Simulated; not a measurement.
# BaThO3: band edges against volume

Wanted: the band edges of BaThO3 over a range of volumes.

Calculated with an electronic-structure code; DFT PBEsol, scalar-relativistic, plane waves, PAW.

This is a report of a sequence of runs, with most program output left out.

The database entry behind the starting cell is an old determination (1934), so it need not match the best structure at ambient conditions.

### 1. Set-up

Symmetry: Pm-3m, No. 221, cubic system. Conventional cell: a = 4.480 Å, b = 4.480 Å, c = 4.480 Å, α = 90.00°, β = 90.00°, γ = 90.00°. Nearest to Ba lie 12 O at 3.17 Å. Nearest to Th lie 6 O at 2.24 Å. O has 2 Th at 2.24 Å and 4 Ba at 3.17 Å nearest. Farther neighbours and most contacts between anions are not listed.

Structure file:

```cif
data_structure
_symmetry_space_group_name_H-M 'Pm-3m'
_symmetry_Int_Tables_number 221
_cell_length_a 4.4800
_cell_length_b 4.4800
_cell_length_c 4.4800
_cell_angle_alpha 90.000
_cell_angle_beta 90.000
_cell_angle_gamma 90.000
_cell_volume 89.92
loop_
_atom_site_label
_atom_site_type_symbol
_atom_site_symmetry_multiplicity
_atom_site_Wyckoff_symbol
_atom_site_fract_x
_atom_site_fract_y
_atom_site_fract_z
_atom_site_occupancy
Ba1 Ba 1 a 0.00000 0.00000 0.00000 1
Th1 Th 1 b 0.50000 0.50000 0.50000 1
O1 O 3 c 0.50000 0.50000 0.00000 1
```

### 2. The cell as tabulated

The cell keeps its given size, so that the results do not carry the functional's error in volume. Symmetry or small forces leave the ions in place.

input.yaml reads:

```yaml
crystal:
  lattice:
    - [4.48, 0.0, 0.0]
    - [0.0, 4.48, 0.0]
    - [0.0, 0.0, 4.48]
  atoms:
    - { symbol: Ba, position: [0.0, 0.0, 0.0] }
    - { symbol: Th, position: [0.5, 0.5, 0.5] }
    - { symbol: O, position: [0.5, 0.5, 0.0] }
    - { symbol: O, position: [0.0, 0.5, 0.5] }
    - { symbol: O, position: [0.5, 0.0, 0.5] }
kpoints:
  mp_grid: { grid: [6, 6, 6] }
hamiltonian:
  xc: pbesol
scf:
  occupations: { method: gaussian, width: 0.02 }
output:
  forces: true
  stress: true
  eigenvalues: true
  populations: true
  write_density: true
  write_potential: true
  elf: true
  volumetric_format: npy
```

Launch:

```
dft run input.yaml --threads 4 --pin off --max-ram 9216MiB --backend cpu --events-out ev --progress --plain --runs-dir out
```

Elapsed: 1.1 s, on 4 threads of Arm Neoverse V2, shared host; peak memory 0.48 GiB.

Numbers from this step:

```yaml
free_energy: -20610.0131 eV
pressure: 5.457 GPa
energy_per_atom: -4122.0026 eV
volume_per_atom: 17.98 Å³/atom
vbm_k: 0, 0, 0
cbm_k: 0, 0, 0
gap_on_the_ground_state_mesh: 2.904 eV
direct_gap_on_the_ground_state_mesh: 2.904 eV
```

ELF in the ac plane at fractional y = 0.500, with atoms of Th and O within 0.2 Å of it. It is the smooth field of the valence electrons, not physical close to the nuclei.

Ten even steps from '0' (0.01) to '9' (0.81), each cell a mean:
```
00148987997200
00025899974100
32001345421012
76312456531147
99525988983279
89737942795499
59847600286597
79837820485498
99626986994389
87413677752158
53101234321024
10014688753001
00037999996200
00158975897300
```
Columns run along a (4.5 Å), rows up along c (4.5 Å). Atoms in or near the plane, at fractional coordinates: Th at (0.50, 0.50), O at (0.50, 0.00), O at (0.00, 0.50).

Valence density in the ac plane at fractional y = 0.500, with atoms of Th and O within 0.2 Å of it. It is the smooth field of the valence electrons, not physical close to the nuclei.

Ten even steps from '_' (0.0 e/Å³) to '@' (6.8 e/Å³), each cell a mean:
```
__________::**%%==..________
__________..::--::__________
______________..____________
____________......__________
....______..::::....______..
**--..__..::....::....__::==
@@**::__..::..__..::....--%%
%%++..__..::......::..__::**
::..____....::::::..____..::
__________........__________
____________________________
____________..::..__________
__________..++**--..________
__________::%%@@**..________
```
Columns run along a (4.5 Å), rows up along c (4.5 Å). Atoms in or near the plane, at fractional coordinates: Th at (0.50, 0.50), O at (0.50, 0.00), O at (0.00, 0.50).

Electrostatic potential energy in the ac plane at fractional y = 0.500, with atoms of Th and O within 0.2 Å of it. With pseudopotentials it is smooth inside the atoms' cores, unlike the true potential.

Values in eV, 14 rows by 14 columns, each cell a mean:
```
 13  13  14  14  13  -5 -28 -34 -21   6  14  14  14  13
 14  14  14  14  13   8  -7 -12  -1  11  14  14  14  14
 14  14  14  13  11   9   6   5   7  10  12  13  14  14
 14  14  13  10   6  -1  -9 -12  -6   2   8  12  14  14
  2   8  12   7  -3 -22 -41 -46 -34 -13   2  10  11   6
-27 -15   6   3 -15 -48 -67 -70 -62 -34  -6   7  -1 -21
-43 -27  -2   1 -23 -60 -70 -70 -70 -46 -12   5 -12 -34
-35 -22   2   2 -20 -55 -69 -70 -67 -41  -9   6  -7 -28
-10   0  10   6  -7 -33 -55 -60 -48 -22  -1   9   8  -5
 13  13  13   9   3  -7 -20 -23 -15  -3   6  11  13  13
 14  14  14  12   9   6   2   1   3   7  10  13  14  14
 14  14  14  14  13  10   2  -2   6  12  13  14  14  14
 13  14  14  14  13   0 -22 -27 -15   8  14  14  14  13
 13  13  14  14  13 -10 -35 -43 -27   2  14  14  14  13
```
Columns run along a (4.5 Å; values clipped at the 3rd and 97th percentile), rows up along c (4.5 Å). Atoms in or near the plane, at fractional coordinates: Th at (0.50, 0.50), O at (0.50, 0.00), O at (0.00, 0.50).

### 3. Curvature at the band edges

The curvature is taken from levels at small steps around each extremum, in 13 directions and at two step lengths.

input.yaml, the sections that differ from step 2:

```yaml
scf:
  occupations: { method: gaussian, width: 0.01 }
  n_extra_bands: 11
output:
  eigenvalues: true
  eigenstates:
    kpoints:
      - [0.0, 0.0, 0.0]
      - [0.005704113, 0.0, 0.0]
      - [0.0, 0.005704113, 0.0]
      - [0.0, 0.0, 0.005704113]
      - [0.004033417, 0.004033417, 0.0]
      - [0.004033417, -0.004033417, 0.0]
      - [0.004033417, 0.0, 0.004033417]
      - [0.004033417, 0.0, -0.004033417]
      [... 151 more points cut here ...]
checkpoint:
  read: start.run
  write: ck
  compress: false
  write_wavefunctions: false
  write_every: 100000
# crystal, kpoints, hamiltonian: as in step 2
```

Elapsed: 3.9 s, on 4 threads; peak memory 0.54 GiB; 15 s of CPU time.

This step gave:

- gap: 2.905 eV
- gap on the ground-state mesh: 2.905 eV
- direct gap on the ground-state mesh: 2.905 eV
- least direct gap at the extrema: 2.905 eV

Principal masses from central differences at 0.008 and 0.03 1/Å; none where several bands meet, where no mass tensor could be fitted or where the gap at the point is too small for a parabola. Band extrema:

| band | point | k1 | k2 | k3 | valleys in the zone | degeneracy | E - E_VBM (eV) | direct gap there (eV) | m1 (m_e) | m2 (m_e) | m3 (m_e) | DOS mass of one valley (m_e) | conductivity mass (m_e) | non-parabolicity (1/eV) |
| --- | --- | --- | --- | --- | --- | --- | --- | --- | --- | --- | --- | --- | --- | --- |
| conduction | Γ | 0 | 0 | 0 | 1 | 2 | 2.905 | 2.905 | - | - | - | - | - | - |
| conduction | R | -0.5 | -0.5 | -0.5 | 1 | 3 | 3.778 | 4.951 | - | - | - | - | - | - |
| valence | Γ | 0 | 0 | 0 | 1 | 3 | 0 | 2.905 | - | - | - | - | - | - |

Cartesian directions of the cell. Directional masses, by row:

| band | point | branch from the edge | offset from the edge (eV) | m along 100 (m_e) | m along 010 (m_e) | m along 001 (m_e) | m along 110 (m_e) | m along 101 (m_e) | m along 011 (m_e) | m along 111 (m_e) |
| --- | --- | --- | --- | --- | --- | --- | --- | --- | --- | --- |
| conduction | Γ | 1 | 0 | 0.556 | 0.556 | 0.556 | 0.556 | 0.556 | 0.556 | 0.555 |
| conduction | Γ | 2 | 0 | 0.553 | 0.553 | 0.553 | 0.554 | 0.554 | 0.554 | 0.555 |
| conduction | R | 1 | 0 | 0.89 | 0.89 | 0.89 | 0.715 | 0.715 | 0.715 | 0.672 |
| conduction | R | 2 | 0 | 0.596 | 0.596 | 0.596 | 0.713 | 0.713 | 0.713 | 0.672 |
| conduction | R | 3 | 0 | 0.596 | 0.596 | 0.596 | 0.596 | 0.596 | 0.596 | 0.671 |
| valence | Γ | 1 | 0 | 2.86 | 2.86 | 2.86 | 2.86 | 2.86 | 2.86 | 0.695 |
| valence | Γ | 2 | 0 | 2.86 | 2.86 | 2.86 | 0.53 | 0.53 | 0.53 | 0.616 |
| valence | Γ | 3 | 0 | 0.261 | 0.261 | 0.261 | 0.442 | 0.442 | 0.442 | 0.616 |

The band alignment (eV, zero at the valence-band maximum):

|  | energy (eV) |
| --- | --- |
| conduction Γ | 2.90 |
| conduction Γ | 2.90 |
| conduction R | 3.78 |
| conduction R | 3.78 |
| conduction R | 3.78 |
| valence Γ | 0.00 |
| valence Γ | 0.00 |
| valence Γ | 0.00 |

The refined gap is 2.905 eV, within a few meV of the value on the ground-state mesh. The valence top is threefold here, which spin–orbit coupling would split.

### 4. Another volume, V/V0 1.05

The next volume of the series.

The cell differs from the one that the last finished run ended in (a 4.480 → 4.553 Å, b 4.480 → 4.553 Å, c 4.480 → 4.553 Å).

input.yaml reads:

```yaml
crystal:
  lattice:
    - [4.5534556785, 0.0, 0.0]
    - [0.0, 4.5534556785, 0.0]
    - [0.0, 0.0, 4.5534556785]
  atoms:
    - { symbol: Ba, position: [0.0, 0.0, 0.0] }
    - { symbol: Th, position: [0.5, 0.5, 0.5] }
    - { symbol: O, position: [0.5, 0.5, 0.0] }
    - { symbol: O, position: [0.0, 0.5, 0.5] }
    - { symbol: O, position: [0.5, 0.0, 0.5] }
kpoints:
  mp_grid: { grid: [6, 6, 6] }
hamiltonian:
  xc: pbesol
scf:
  occupations: { method: gaussian, width: 0.02 }
output:
  forces: true
  stress: true
  eigenvalues: true
```

The job ended after 0.88 s (4 threads; peak memory 0.48 GiB; 2.9 s of CPU time).

This step gave:

- free energy: -20610.0751 eV
- pressure: -0.8156 GPa
- energy per atom: -4122.0150 eV
- volume per atom: 18.88 Å³/atom
- gap on the ground-state mesh: 3.047 eV
- direct gap on the ground-state mesh: 3.047 eV

Between step 2 and this run (V/V0 1.05) the value for the gap on the ground-state mesh moves from 2.90 eV to 3.05 eV.

### 5. Bands over the whole zone, V/V0 1.05

A mesh of 8×8×8 points at fixed density shows where the extrema lie and feeds the interpolation.

input.yaml, the sections that differ from step 4:

```yaml
kpoints:
  mp_grid: { grid: [6, 6, 6] }
  band_path:
    path:
      - [[0.0, 0.0, 0.0], [0.0, 0.5, 0.0], [0.5, 0.5, 0.0], [0.0, 0.0, 0.0], [0.5, 0.5, 0.5], [0.0, 0.5, 0.0]]
      - [[0.5, 0.5, 0.5], [0.5, 0.5, 0.0]]
    npoints: 8
scf:
  occupations: { method: gaussian, width: 0.01 }
  n_extra_bands: 11
output:
  eigenvalues: true
  boltztrap: { nscf_kmesh: [8, 8, 8] }
checkpoint:
  read: start.run
  write: ck
  compress: false
  write_wavefunctions: false
  write_every: 100000
# crystal, hamiltonian: as in step 4
```

Elapsed: 2.2 s, on 4 threads; peak memory 0.47 GiB; 7.8 s of CPU time.

Numbers from this step:

| Quantity | Value |
| --- | --- |
| free energy | -20610.0752 eV |

The electronic bands at the labelled points (eV, zero at the Fermi level of the run; v1 is the highest filled band, c1 the lowest empty one):

| point | v4 | v3 | v2 | v1 | c1 | c2 | c3 | c4 |
| --- | --- | --- | --- | --- | --- | --- | --- | --- |
| Γ | -3.32 | -1.52 | -1.52 | -1.52 | 1.52 | 1.62 | 1.62 | 2.06 |
| halfway | -3.46 | -2.86 | -1.62 | -1.62 | 2.21 | 2.27 | 2.32 | 2.72 |
| X | -3.63 | -3.63 | -1.70 | -1.70 | 2.86 | 2.90 | 2.99 | 3.22 |
| halfway | -3.53 | -3.09 | -2.73 | -1.77 | 3.21 | 3.26 | 3.29 | 3.52 |
| M | -3.29 | -3.29 | -2.42 | -1.81 | 2.88 | 3.65 | 3.94 | 3.94 |
| halfway | -3.21 | -2.98 | -2.68 | -1.71 | 2.43 | 2.89 | 3.00 | 3.00 |
| Γ | -3.32 | -1.52 | -1.52 | -1.52 | 1.52 | 1.62 | 1.62 | 2.06 |
| halfway | -2.97 | -2.91 | -2.80 | -2.80 | 2.69 | 2.69 | 2.80 | 3.77 |
| R | -4.29 | -2.38 | -2.38 | -2.38 | 2.40 | 2.40 | 2.40 | 3.32 |
| halfway | -3.10 | -2.95 | -2.77 | -2.77 | 2.88 | 3.12 | 3.28 | 3.68 |
| X | -3.63 | -3.63 | -1.70 | -1.70 | 2.86 | 2.90 | 2.99 | 3.22 |
| jump to R | -4.29 | -2.38 | -2.38 | -2.38 | 2.40 | 2.40 | 2.40 | 3.32 |
| halfway | -3.23 | -2.78 | -2.78 | -2.40 | 2.77 | 3.03 | 3.03 | 3.61 |
| M | -3.29 | -3.29 | -2.42 | -1.81 | 2.88 | 3.65 | 3.94 | 3.94 |

On this path the gap is direct, 3.05 eV, with the valence top at Γ and the conduction bottom at Γ.

### 6. Effective masses, V/V0 1.05

input.yaml, the sections that differ from step 5:

```yaml
kpoints:
  mp_grid: { grid: [6, 6, 6] }
output:
  eigenvalues: true
  eigenstates:
    kpoints:
      - [0.0, 0.0, 0.0]
      - [0.00579764, 0.0, 0.0]
      - [0.0, 0.00579764, 0.0]
      - [0.0, 0.0, 0.00579764]
      - [0.00409955, 0.00409955, 0.0]
      - [0.00409955, -0.00409955, 0.0]
      - [0.00409955, 0.0, 0.00409955]
      - [0.00409955, 0.0, -0.00409955]
      [... 151 more points cut here ...]
# crystal, hamiltonian, scf, checkpoint: as in step 5
```

Wall time 4.1 s (4 threads); peak memory 0.55 GiB.

Principal masses from central differences at 0.008 and 0.03 1/Å; none where several bands meet, where no mass tensor could be fitted or where the gap at the point is too small for a parabola. Band extrema:

| band | point | k1 | k2 | k3 | valleys in the zone | degeneracy | E - E_VBM (eV) | direct gap there (eV) | m1 (m_e) | m2 (m_e) | m3 (m_e) | DOS mass of one valley (m_e) | conductivity mass (m_e) | non-parabolicity (1/eV) |
| --- | --- | --- | --- | --- | --- | --- | --- | --- | --- | --- | --- | --- | --- | --- |
| conduction | Γ | 0 | 0 | 0 | 1 | 1 | 3.047 | 3.047 | 0.354 | 0.354 | 0.354 | 0.354 | 0.354 | - |
| conduction | R | -0.5 | -0.5 | -0.5 | 1 | 3 | 3.924 | 4.782 | - | - | - | - | - | - |
| valence | Γ | 0 | 0 | 0 | 1 | 3 | 0 | 3.047 | - | - | - | - | - | - |

At V/V0 = 1.05 the gap is 3.05 eV, from Γ to Γ, against 2.90 eV (Γ to Γ) at 1.

### 7. Another volume, V/V0 1.025

The cell differs from the one that the last finished run ended in (a 4.553 → 4.517 Å, b 4.553 → 4.517 Å, c 4.553 → 4.517 Å).

input.yaml reads:

```yaml
crystal:
  lattice:
    - [4.5170264725, 0.0, 0.0]
    - [0.0, 4.5170264725, 0.0]
    - [0.0, 0.0, 4.5170264725]
  atoms:
    - { symbol: Ba, position: [0.0, 0.0, 0.0] }
    - { symbol: Th, position: [0.5, 0.5, 0.5] }
    - { symbol: O, position: [0.5, 0.5, 0.0] }
    - { symbol: O, position: [0.0, 0.5, 0.5] }
    - { symbol: O, position: [0.5, 0.0, 0.5] }
kpoints:
  mp_grid: { grid: [6, 6, 6] }
hamiltonian:
  xc: pbesol
scf:
  occupations: { method: gaussian, width: 0.02 }
output:
  forces: true
  stress: true
  eigenvalues: true
```

Wall time 0.9 s (4 threads); peak memory 0.48 GiB; 2.9 s of CPU time.

The run ends at a pressure of 2.13 GPa.

### 8. Bands over the whole zone, V/V0 1.025

input.yaml, the sections that differ from step 7:

```yaml
kpoints:
  mp_grid: { grid: [6, 6, 6] }
  band_path:
    path:
      - [[0.0, 0.0, 0.0], [0.0, 0.5, 0.0], [0.5, 0.5, 0.0], [0.0, 0.0, 0.0], [0.5, 0.5, 0.5], [0.0, 0.5, 0.0]]
      - [[0.5, 0.5, 0.5], [0.5, 0.5, 0.0]]
    npoints: 8
scf:
  occupations: { method: gaussian, width: 0.01 }
  n_extra_bands: 11
output:
  eigenvalues: true
  boltztrap: { nscf_kmesh: [8, 8, 8] }
checkpoint:
  read: start.run
  write: ck
  compress: false
  write_wavefunctions: false
  write_every: 100000
# crystal, hamiltonian: as in step 7
```

The job ended after 2.2 s (4 threads; peak memory 0.47 GiB).

### 9. Curvature at the band edges, V/V0 1.025

input.yaml, the sections that differ from step 8:

```yaml
kpoints:
  mp_grid: { grid: [6, 6, 6] }
output:
  eigenvalues: true
  eigenstates:
    kpoints:
      - [0.0, 0.0, 0.0]
      - [0.005751257, 0.0, 0.0]
      - [0.0, 0.005751257, 0.0]
      - [0.0, 0.0, 0.005751257]
      - [0.004066753, 0.004066753, 0.0]
      - [0.004066753, -0.004066753, 0.0]
      - [0.004066753, 0.0, 0.004066753]
      - [0.004066753, 0.0, -0.004066753]
      [... 151 more points cut here ...]
# crystal, hamiltonian, scf, checkpoint: as in step 8
```

Run time: 4.1 s. Hardware: 4 threads; peak memory 0.55 GiB; 16 s of CPU time.

Principal masses from central differences at 0.008 and 0.03 1/Å; none where several bands meet, where no mass tensor could be fitted or where the gap at the point is too small for a parabola. Band extrema:

| band | point | k1 | k2 | k3 | valleys in the zone | degeneracy | E - E_VBM (eV) | direct gap there (eV) | m1 (m_e) | m2 (m_e) | m3 (m_e) | DOS mass of one valley (m_e) | conductivity mass (m_e) | non-parabolicity (1/eV) |
| --- | --- | --- | --- | --- | --- | --- | --- | --- | --- | --- | --- | --- | --- | --- |
| conduction | Γ | 0 | 0 | 0 | 1 | 2 | 3.032 | 3.032 | - | - | - | - | - | - |
| conduction | R | -0.5 | -0.5 | -0.5 | 1 | 3 | 3.855 | 4.866 | - | - | - | - | - | - |
| valence | Γ | 0 | 0 | 0 | 1 | 3 | 0 | 3.032 | - | - | - | - | - | - |

At V/V0 = 1.025 the gap is 3.03 eV, from Γ to Γ, against 3.05 eV (Γ to Γ) at 1.05.

### 10. Another volume, V/V0 0.975

The cell differs from the one that the last finished run ended in (a 4.517 → 4.442 Å, b 4.517 → 4.442 Å, c 4.517 → 4.442 Å).

input.yaml reads:

```yaml
crystal:
  lattice:
    - [4.4423511612, 0.0, 0.0]
    - [0.0, 4.4423511612, 0.0]
    - [0.0, 0.0, 4.4423511612]
  atoms:
    - { symbol: Ba, position: [0.0, 0.0, 0.0] }
    - { symbol: Th, position: [0.5, 0.5, 0.5] }
    - { symbol: O, position: [0.5, 0.5, 0.0] }
    - { symbol: O, position: [0.0, 0.5, 0.5] }
    - { symbol: O, position: [0.5, 0.0, 0.5] }
kpoints:
  mp_grid: { grid: [6, 6, 6] }
hamiltonian:
  xc: pbesol
scf:
  occupations: { method: gaussian, width: 0.02 }
output:
  forces: true
  stress: true
  eigenvalues: true
```

It took 0.86 s on 4 threads; peak memory 0.47 GiB; 2.8 s of CPU time.

The run ends at a pressure of 9.22 GPa.

### 11. Band mesh and path, V/V0 0.975

input.yaml, the sections that differ from step 10:

```yaml
kpoints:
  mp_grid: { grid: [6, 6, 6] }
  band_path:
    path:
      - [[0.0, 0.0, 0.0], [0.0, 0.5, 0.0], [0.5, 0.5, 0.0], [0.0, 0.0, 0.0], [0.5, 0.5, 0.5], [0.0, 0.5, 0.0]]
      - [[0.5, 0.5, 0.5], [0.5, 0.5, 0.0]]
    npoints: 8
scf:
  occupations: { method: gaussian, width: 0.01 }
  n_extra_bands: 11
output:
  eigenvalues: true
  boltztrap: { nscf_kmesh: [8, 8, 8] }
checkpoint:
  read: start.run
  write: ck
  compress: false
  write_wavefunctions: false
  write_every: 100000
# crystal, hamiltonian: as in step 10
```

Elapsed: 2.1 s, on 4 threads; peak memory 0.45 GiB; 7.5 s of CPU time.

(Part 1 of 2 ends here.)

[Launcher and loader lines and one remark on files are left out of these logs.]

[Logs are printed without paths, hosts, clocks, repeated set-up lines and the standing remarks that a program may print on its own settings, such as how far it seeks lower states.]

[Hosts, paths, dates, database ids (printed as entryN), source tags and the programs' standing remarks are cut or masked in the printed files.]
